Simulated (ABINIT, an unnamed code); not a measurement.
# Lattice dynamics of TaC (Fm-3m) in two programs, part 4 of 4

Aim: the phonon dispersion of TaC (Fm-3m), checked by a second program.

ABINIT 10.8.3; DFT PBEsol, scalar-relativistic, plane waves, PseudoDojo norm-conserving pseudopotentials.

So far, highest frequency (cm⁻¹): step 7 (dispersion) 685.

The database entry behind the starting cell differs from later determinations by our own check (0.1 to 0.3 % short, probably kX units), so it need not match the best structure at ambient conditions.

### Step 9. Cross-check with the unnamed code

A second program on the same cell, potentials, cutoff and meshes tests the implementation of the phonon response, not its convergence.

This step: DFT PBEsol, scalar-relativistic, plane waves, PseudoDojo norm-conserving pseudopotentials (unnamed code).

Input file input.yaml:

```yaml
crystal:
  lattice:
    - [0.0, 2.2197479297, 2.2197479297]
    - [2.2197479297, 0.0, 2.2197479297]
    - [2.2197479297, 2.2197479297, 0.0]
  atoms:
    - { symbol: Ta, position: [0.0, 0.0, 0.0] }
    - { symbol: C, position: [0.5, 0.5, 0.5] }
kpoints:
  mp_grid: { grid: [10, 10, 10] }
hamiltonian:
  xc: pbesol
  pseudopotentials: { kind: nc, accuracy: standard }
scf:
  occupations: { method: gaussian, width: 0.27211 }
output:
  eigenvalues: true
basis:
  ecutwfc: 1006.821
phonons:
  method: dfpt
  qmesh: [2, 2, 2]
  temperatures: { t_max: 1000, t_step: 50 }
  qpath:
    path:
      - [[0.0, 0.0, 0.0], [0.5, 0.0, 0.5], [0.625, 0.25, 0.625]]
      - [[0.375, 0.375, 0.75], [0.0, 0.0, 0.0], [0.5, 0.5, 0.5], [0.5, 0.25, 0.75], [0.5, 0.0, 0.5]]
    npoints: 10
  electrical_resistivity: { temperatures: [77, 300], mesh: [20, 20, 20] }
```

On the command line:

```sh
$ dft run input.yaml --threads 4 --pin off --max-ram 16384MiB --backend cpu --events-out ev --progress --plain --runs-dir out
```

Numbers of over 12 decimals in the logs are rounded to 6 here.

The program printed:

```text
Warning: basis.ecutwfc = 1006.821 eV is below the records' recommended 1115.666836 eV, and the density's cutoff is lower with it unless basis.ecutrho_ratio is high enough to keep the records' density cutoff: compare with a run at a higher cutoff
Engine: dft, aarch64-unknown-linux-gnu
Pseudopotentials: kind: nc
Pseudopotential: Ta, nc, valence charge 13, recommended cutoff 789.130201 eV (normal), Ta.nc.paw (PseudoDojo's, or run here from an input of PseudoDojo's; its table is named by hamiltonian.pseudopotentials.accuracy)
Pseudopotential: C, nc, valence charge 4, recommended cutoff 1115.666836 eV (normal), C.nc.paw (PseudoDojo's, or run here from an input of PseudoDojo's; its table is named by hamiltonian.pseudopotentials.accuracy)
Functional definition: PBEsol
  exchange = pbesol_x
  correlation = pbesol_c
Crystal: 2 atoms, lattice volume = 21.875 Å³
Basis set: ecut = 1006.821 eV, 1591 PW (Γ), exchange–correlation on 72×72×72 points (8 copies of the dense FFT grid, shifted against one another)
Bands: 13, of which v1, the nominal top of the filled ones, is band 9 counted from 1 (8 counted from 0)
Symmetry: 48 space group operations
k-points: 47 of 1000
Non-local potential: Ta, projectors of the file, l = 0: 2, l = 1: 2, l = 2: 2, l = 3: 2
Non-local potential: C, projectors of the file, l = 0: 2, l = 1: 2
Initial density: superposition of atomic densities (chi_scale 0.1, normalization cell, long waves kept (reshape's long-wave potential 0.00 eV rms))
Initial wavefunctions: pseudopotential atomic-orbital guess
Functional: x = pbesol(κ = 0.804, μ = 0.123457), c = pbesol(β = 0.046)
SCF iter   1: F=—  HF=-1936.690491 eV  |F-HF|=—  |Δ(HF+E_count)|=         —  Δρ=1.09e-1  dr2=3.60e0  ethr=3.10e-3  ⟨swp⟩=6.0  Hψ=8603  notcnv=0
automatic band count: the SCF goes on with 17 bands, as 13 were too few: they end inside the smearing window of the response
preconditioner: auto → none  [metal: Δε(μ)=0.179 eV  Ē_g=15.350 eV  σ=0.272 eV  W_gap=0.33  n_scr=8 (ndim 8)  ℏωp=23.8 eV  f_vac=0.000  D(μ)=0.48/eV (n_scr^D=0)  sad-step TF]
SCF iter   2: F=—  HF=-1935.814542 eV  |F-HF|=—  |Δ(HF+E_count)|=   8.76e-1  Δρ=3.31e-2  dr2=2.64e-1  ethr=3.10e-3  ⟨swp⟩=2.2  Hψ=1479  notcnv=0  defer=132
SCF iter   3: F=—  HF=-1935.752771 eV  |F-HF|=—  |Δ(HF+E_count)|=   6.18e-2  Δρ=9.02e-3  dr2=7.28e-3  ethr=1.55e-3  ⟨swp⟩=1.7  Hψ=817  notcnv=0  defer=133
SCF iter   4: F=—  HF=-1935.752108 eV  |F-HF|=—  |Δ(HF+E_count)|=   6.62e-4  Δρ=1.04e-3  dr2=1.80e-4  ethr=4.28e-5  ⟨swp⟩=1.9  Hψ=880  notcnv=0  defer=133
SCF iter   5: F=—  HF=-1935.752070 eV  |F-HF|=—  |Δ(HF+E_count)|=   3.87e-5  Δρ=1.59e-4  dr2=2.09e-6  ethr=1.06e-6  ⟨swp⟩=2.3  Hψ=1066  notcnv=0  defer=133
SCF iter   6: F=—  HF=-1935.752068 eV  |F-HF|=—  |Δ(HF+E_count)|=   1.66e-6  Δρ=3.54e-5  dr2=4.32e-8  ethr=1.23e-8  ⟨swp⟩=2.5  Hψ=1210  notcnv=0  defer=134
SCF iter   7: F=—  HF=-1935.752068 eV  |F-HF|=—  |Δ(HF+E_count)|=   4.38e-9  Δρ=3.65e-6  dr2=1.17e-9  ethr=2.54e-10  ⟨swp⟩=2.1  Hψ=968  notcnv=0  defer=134
SCF iter   8: F=—  HF=-1935.752068 eV  |F-HF|=—  |Δ(HF+E_count)|=  2.90e-10  Δρ=4.21e-7  dr2=1.19e-11  ethr=6.89e-12  ⟨swp⟩=2.4  Hψ=1037  notcnv=0  defer=134
SCF iter   9: F=-1935.752068 eV  HF=-1935.752068 eV  |F-HF|=4.55e-13  |Δ(HF+E_count)|=  4.55e-13  Δρ=5.86e-8  dr2=3.18e-13  ethr=1.00e-12  ⟨swp⟩=12.9  Hψ=4754  notcnv=0
SCF 1 converged in 9 iterations: F = -1935.752068 eV  dr2 = 3.18e-13
phonons: the bands overlap, so this run is a metal and interpolates without the dipole-dipole term. If the crystal is really an insulator or semiconductor, its LO-TO splitting is missing
NSCF: frozen V_eff on 47 k-points
NSCF: frozen V_eff on 102 k-points
DFPT response loops at q = (0, 0, 0) (fractional): preconditioner auto → Kerker (q_TF=auto, 2.616 Å⁻¹) (partly filled bands, converged f_vac=0.000); β = 1.00, the filter's whole step (`scf.mixing.beta` (0.50) is not read by the response loops under this deck's `scf.mixing.preconditioner`; to damp them name `kerker` or `kerker_dos`, under which they read `scf.mixing.beta`, and type it under 1.00, their step now; both keys bind the ground state too); Broyden in place of MSR1
NSCF: frozen V_eff on 564 k-points
DFPT response loops at q = (0, 0, -0.5) (fractional): mixed as the last ones told, above
NSCF: frozen V_eff on 342 k-points
DFPT response loops at q = (0, -0.5, -0.5) (fractional): mixed as the last ones told, above
Bands: 17, of which v1, the nominal top of the filled ones, is band 9 counted from 1 (8 counted from 0)
SCF iter   1: F=—  HF=-1936.690491 eV  |F-HF|=—  |Δ(HF+E_count)|=         —  Δρ=1.09e-1  dr2=3.60e0  ethr=3.10e-3  ⟨swp⟩=6.0  Hψ=4921  notcnv=0
SCF iter   2: F=—  HF=-1935.814542 eV  |F-HF|=—  |Δ(HF+E_count)|=   8.76e-1  Δρ=3.31e-2  dr2=2.64e-1  ethr=3.10e-3  ⟨swp⟩=2.2  Hψ=1479  notcnv=0  defer=132
SCF iter   3: F=—  HF=-1935.752771 eV  |F-HF|=—  |Δ(HF+E_count)|=   6.18e-2  Δρ=9.02e-3  dr2=7.28e-3  ethr=1.55e-3  ⟨swp⟩=1.7  Hψ=817  notcnv=0  defer=133
SCF iter   4: F=—  HF=-1935.752108 eV  |F-HF|=—  |Δ(HF+E_count)|=   6.62e-4  Δρ=1.04e-3  dr2=1.80e-4  ethr=4.28e-5  ⟨swp⟩=1.9  Hψ=880  notcnv=0  defer=133
SCF iter   5: F=—  HF=-1935.752070 eV  |F-HF|=—  |Δ(HF+E_count)|=   3.87e-5  Δρ=1.59e-4  dr2=2.09e-6  ethr=1.06e-6  ⟨swp⟩=2.3  Hψ=1066  notcnv=0  defer=133
SCF iter   6: F=—  HF=-1935.752068 eV  |F-HF|=—  |Δ(HF+E_count)|=   1.66e-6  Δρ=3.54e-5  dr2=4.32e-8  ethr=1.23e-8  ⟨swp⟩=2.5  Hψ=1210  notcnv=0  defer=134
SCF iter   7: F=—  HF=-1935.752068 eV  |F-HF|=—  |Δ(HF+E_count)|=   4.38e-9  Δρ=3.65e-6  dr2=1.17e-9  ethr=2.54e-10  ⟨swp⟩=2.1  Hψ=968  notcnv=0  defer=134
SCF iter   8: F=—  HF=-1935.752068 eV  |F-HF|=—  |Δ(HF+E_count)|=  2.90e-10  Δρ=4.21e-7  dr2=1.19e-11  ethr=6.89e-12  ⟨swp⟩=2.4  Hψ=1037  notcnv=0  defer=134
SCF iter   9: F=-1935.752068 eV  HF=-1935.752068 eV  |F-HF|=4.55e-13  |Δ(HF+E_count)|=  4.55e-13  Δρ=5.75e-8  dr2=3.03e-13  ethr=1.00e-12  ⟨swp⟩=2.9  Hψ=1615  notcnv=0
SCF 2 converged in 9 iterations: F = -1935.752068 eV  dr2 = 3.03e-13
NSCF: frozen V_eff on 256 k-points
SCF converged after 9 iterations
Free energy (F): -1935.752068 eV
Harris-Foulkes:  -1935.752068 eV  (|F-HF|=4.55e-13)
Internal energy: -1935.736098 eV  (E = F + TS)
E sigma→0 (E₀):  -1935.744083 eV
Entropy (-TS):   -0.015970 eV (-7.985 meV/atom)
Fermi energy:    19.930768 eV
--- Per-component energies (eV) ---
  E_band       = -65.183133
  E_kinetic    = 578.364348
  E_local      = -807.868688  (includes V_loc(G=0)·N_el)
  E_nonlocal   = 117.745848
  E_hartree    = 194.705695
  E_xc         = -459.304028
  E_vxc        = -342.836039  (∫ρ·V_xc dr)
  E_ewald      = -1559.379273
  E_smearing   = -0.015970  (= −TS)
  E_closure    = -0.000000  (closes the sum)
  Σ components = -1935.752068   (vs F -1935.752068, Δ=0.00e0)
--- Band table (eV; the first three rows and the last of 47) ---
  k-point 0: bands = [... 5 lower, 18.5920, 18.5920, 18.5920, 19.4802, 19.4802, 19.4802, 20.6217, 20.6217, ... 4 higher]
  k-point 1: bands = [... 5 lower, 17.3921, 17.8426, 17.8426, 19.1488, 19.1488, 20.1077, 22.2688, 22.2688, ... 4 higher]
  k-point 2: bands = [... 5 lower, 15.5978, 16.4155, 16.4155, 19.8576, 19.8576, 20.6768, 24.6109, 24.6109, ... 4 higher]
  k-point 46: bands = [... 5 lower, 14.8945, 14.9283, 15.0052, 20.6407, 22.4934, 24.1454, 24.8473, 26.5865, ... 4 higher]
--- Phonons (Γ-DFPT): 2 representative perturbations + reference (Σ response iterations 7) ---
  ASR residual: 1.192e-4 → 0.000e0 eV/Å²; symmetrization residual: 8.669e-8 eV/Å²
  ASR residual per site (eV/Å²): 1.19e-4 1.81e-5
  Γ frequencies (cm⁻¹): 0.00 0.00 0.00 563.50 563.50 563.50
--- Phonons (arbitrary-q DFPT): 3 irreducible q on the 2×2×2 mesh ---
  q = [0.0000, 0.0000, 0.0000] (star 1, of the zone-centre solve; hermiticity 1.32e-8, symmetrization 2.70e-15): -0.00 0.00 0.00 563.50 563.50 563.50
  q = [0.0000, 0.0000, -0.5000] (star 4, 2 solved perturbations on 282 of 1000 k-point pairs; hermiticity 6.51e-15, symmetrization 2.82e-14, the responses' own estimated error 1.8e-7 eV/Å²): 90.02 90.02 126.92 632.73 632.73 684.79
  q = [0.0000, -0.5000, -0.5000] (star 3, 4 solved perturbations in 546 linear systems a pass and spin channel, the states on 171 of 1000 k-point pairs; hermiticity 9.83e-11, symmetrization 4.23e-14, the responses' own estimated error 1.6e-7 eV/Å²): 153.33 153.33 179.68 596.14 596.14 631.18
  sum rule: each row above includes the acoustic sum rule's correction from the zone centre's row sums; it moved no ω² by more than (0.64 cm⁻¹)²
  mesh force constants: q→R imaginary residual 2.77e-17; ASR residual 1.192e-4 → 0.000e0 eV/Å²; symmetrization residual 1.776e-14 eV/Å²
  interpolated dispersion: 62 rows × 6 modes
  density of states and harmonic sums: on the 24×24×24 q-mesh, interpolated from the force constants of a 2×2×2 supercell (no non-analytic term)
  largest difference from the sums on the solved wave vectors: F 6.56e-2 eV, S 9.79e-5 and C_V 3.23e-5 eV/K
  zero-point energy: 0.138809 eV/cell   skipped modes (ω ≤ 0): 3   left out of the sums: 3.62e-5 of the cell's modes: C_V's classical limit lies that fraction below 3 k_B per atom; for a crystal, a wire or a layer, F and S can be off by more, and a phonons.interpolated_qmesh denser along its periods is the remedy for the sampling
--- Electrical resistivity: potentials and phonons of a 2×2×2 supercell ---
  scattering by harmonic phonons alone, with no dipole-dipole term; scattering by other electrons, impurities, surfaces and spin disorder is left out, and so is spin–orbit coupling
  the resistivity is that of a variational response, whose dependence on the energy is improved iteratively
  at the Fermi level of each mesh (of a tensor a third of its trace):
           mesh   spin    states/(eV spin)  plasma energy (eV)         λ      λ_tr    ħω_log (meV)
       20×20×20                     0.3072              8.2947    0.7862    0.9574          21.471
       10×10×10                     0.3084              8.2096    0.7831    0.9567          21.169
          5×5×5                     0.3282              7.6584    0.7997    0.9749          21.093
  resistivity on the deck's mesh, µΩ·cm:
     T (K)       trace/3  mesh converged            xx            yy            zz    lowest order   relaxation time
     77.00      1.8970e0              no      1.8970e0      1.8970e0      1.8970e0        2.1964e0          1.6556e0
    300.00      1.4337e1              no      1.4337e1      1.4337e1      1.4337e1        1.4702e1          1.1953e1
  mean free path at 77 K (of a tensor a third of its trace): 42.1 nm by what each carries, 36.7 by the Fermi surface alone
  Hall coefficient in a weak field at 77 K (a third of the trace): -1.074e-10 m³/C (as a tensor it moves by 5.7 % between the two finest meshes); by each state's relaxation time: -1.090e-10 m³/C; by a constant relaxation time: -1.004e-10 m³/C
  mean free path at 300 K (of a tensor a third of its trace): 4.96 nm by what each carries, 4.86 by the Fermi surface alone
  Hall coefficient in a weak field at 300 K (a third of the trace): -9.681e-11 m³/C (as a tensor it moves by 5.7 % between the two finest meshes); by each state's relaxation time: -1.007e-10 m³/C; by a constant relaxation time: -9.975e-11 m³/C
  the resistivity times a path that all electrons share, by the Fermi surface of the deck's mesh alone (a third of the trace): 6.967e-16 Ω·m²
  not converged in the mesh (the resistivity at 77 K by 3.57 %; the resistivity at 300 K by 2.74 %): between neighbouring meshes, the two finest first, λ moves by 0.40 % and 2.12 %, λ_tr by 0.06 % and 1.90 % and the resistivity by up to 3.57 % and 18.21 %; an estimate, no bound, puts it up to 3.3e-8 % above the Boltzmann equation's exact value after up to 5 iterations (at most 30 are made, fewer where the estimate is under 1.0e-6 % of each spin channel's own resistivity)
  vibrations of 8 cells: unjudged by the run; compare a larger repeat
  the changes of the potential over all sites missed a rigid shift's by 0.00 % (the site terms' by 0.00 %)
  between the force constants' wavevectors the phonons are obtained by Fourier interpolation alone: along a vector of fewer than three repeats the shortest translation of the supercell is 6.278 Å, and under 7.500 Å the phonon self-energy is left out by default: enlarge phonons.supercell (under dfpt, phonons.qmesh)
```

The job ended after 54 s (4 threads of Arm Neoverse V2, shared host; peak memory 0.98 GiB).

Read from the output:

```
sum-rule residual before enforcement                               : 1.19e-4 eV/Å²
lowest mode on the q mesh (acoustic ones at the zone centre apart) : 90.02 cm⁻¹
```

### Step 10. The two compared: ABINIT PseudoDojo and the unnamed code, PseudoDojo

Worked out from the results:

* root-mean-square difference: 0.03 cm⁻¹
* largest difference: 0.04 cm⁻¹
* root-mean-square difference on the path: 0.1 cm⁻¹
* largest difference on the path: 0.1 cm⁻¹

The interpolated bands of the two lie on top of each other.

At the solved wavevectors the largest difference (acoustic modes at Γ apart) is 0.006 % of the highest mode.

### Step 11. Results

| Quantity | Value |
| --- | --- |
| space group after relaxation | Fm-3m |
| volume per atom | 10.9 Å³ |
| highest optical zone-centre mode (no LO-TO term) | 563.5 cm⁻¹ |
| q mesh | 2×2×2 |
| lowest mode on the q mesh (acoustic ones at the zone centre apart) | 90 cm⁻¹ |
| imaginary modes on the q mesh | none |
| largest difference from the unnamed code, PseudoDojo | 0.04 cm⁻¹ |

TaC (Fm-3m) is dynamically stable on the 2×2×2 mesh; its spectrum reaches 685 cm⁻¹. At the PBEsol level the optical modes of TaC (Fm-3m) at the zone centre lie at 564 cm⁻¹. ABINIT PseudoDojo and the unnamed code, PseudoDojo agree to 0.04 cm⁻¹ (0.006 % of the highest mode compared) on all solved modes but the acoustic ones at Γ, without the LO-TO term. These are harmonic frequencies at zero temperature: anharmonic shifts and linewidths and thermal expansion are left out. Spin-orbit coupling is left out, which can matter for the heavy elements here. In a metal the frequencies hang on the k mesh and the smearing, most of all near Kohn anomalies. The runs are without spin polarisation, although the cell has an odd electron count or an open d or f shell, so a magnetic state was not tested. The unnamed code warns that the cutoff lies 10 % under the one recommended for these files; agreement at one cutoff is not convergence. Electron-phonon sums were run after this but are left out, since no second program bore their λ out within 30 %; a λ that a log prints is not taken as a result. The q mesh stands for a supercell only 6.3 Å across, so branches between the solved wavevectors are rough.

[Host names and launcher messages were left out of these logs when they were recorded.]

[Logs are printed without paths, hosts, clocks, repeated set-up lines and the standing remarks that a program may print on its own settings, such as how far it seeks lower states.]

[Hosts, paths, dates, database ids (printed as entryN), source tags and the programs' standing remarks are cut or masked in the printed files.]
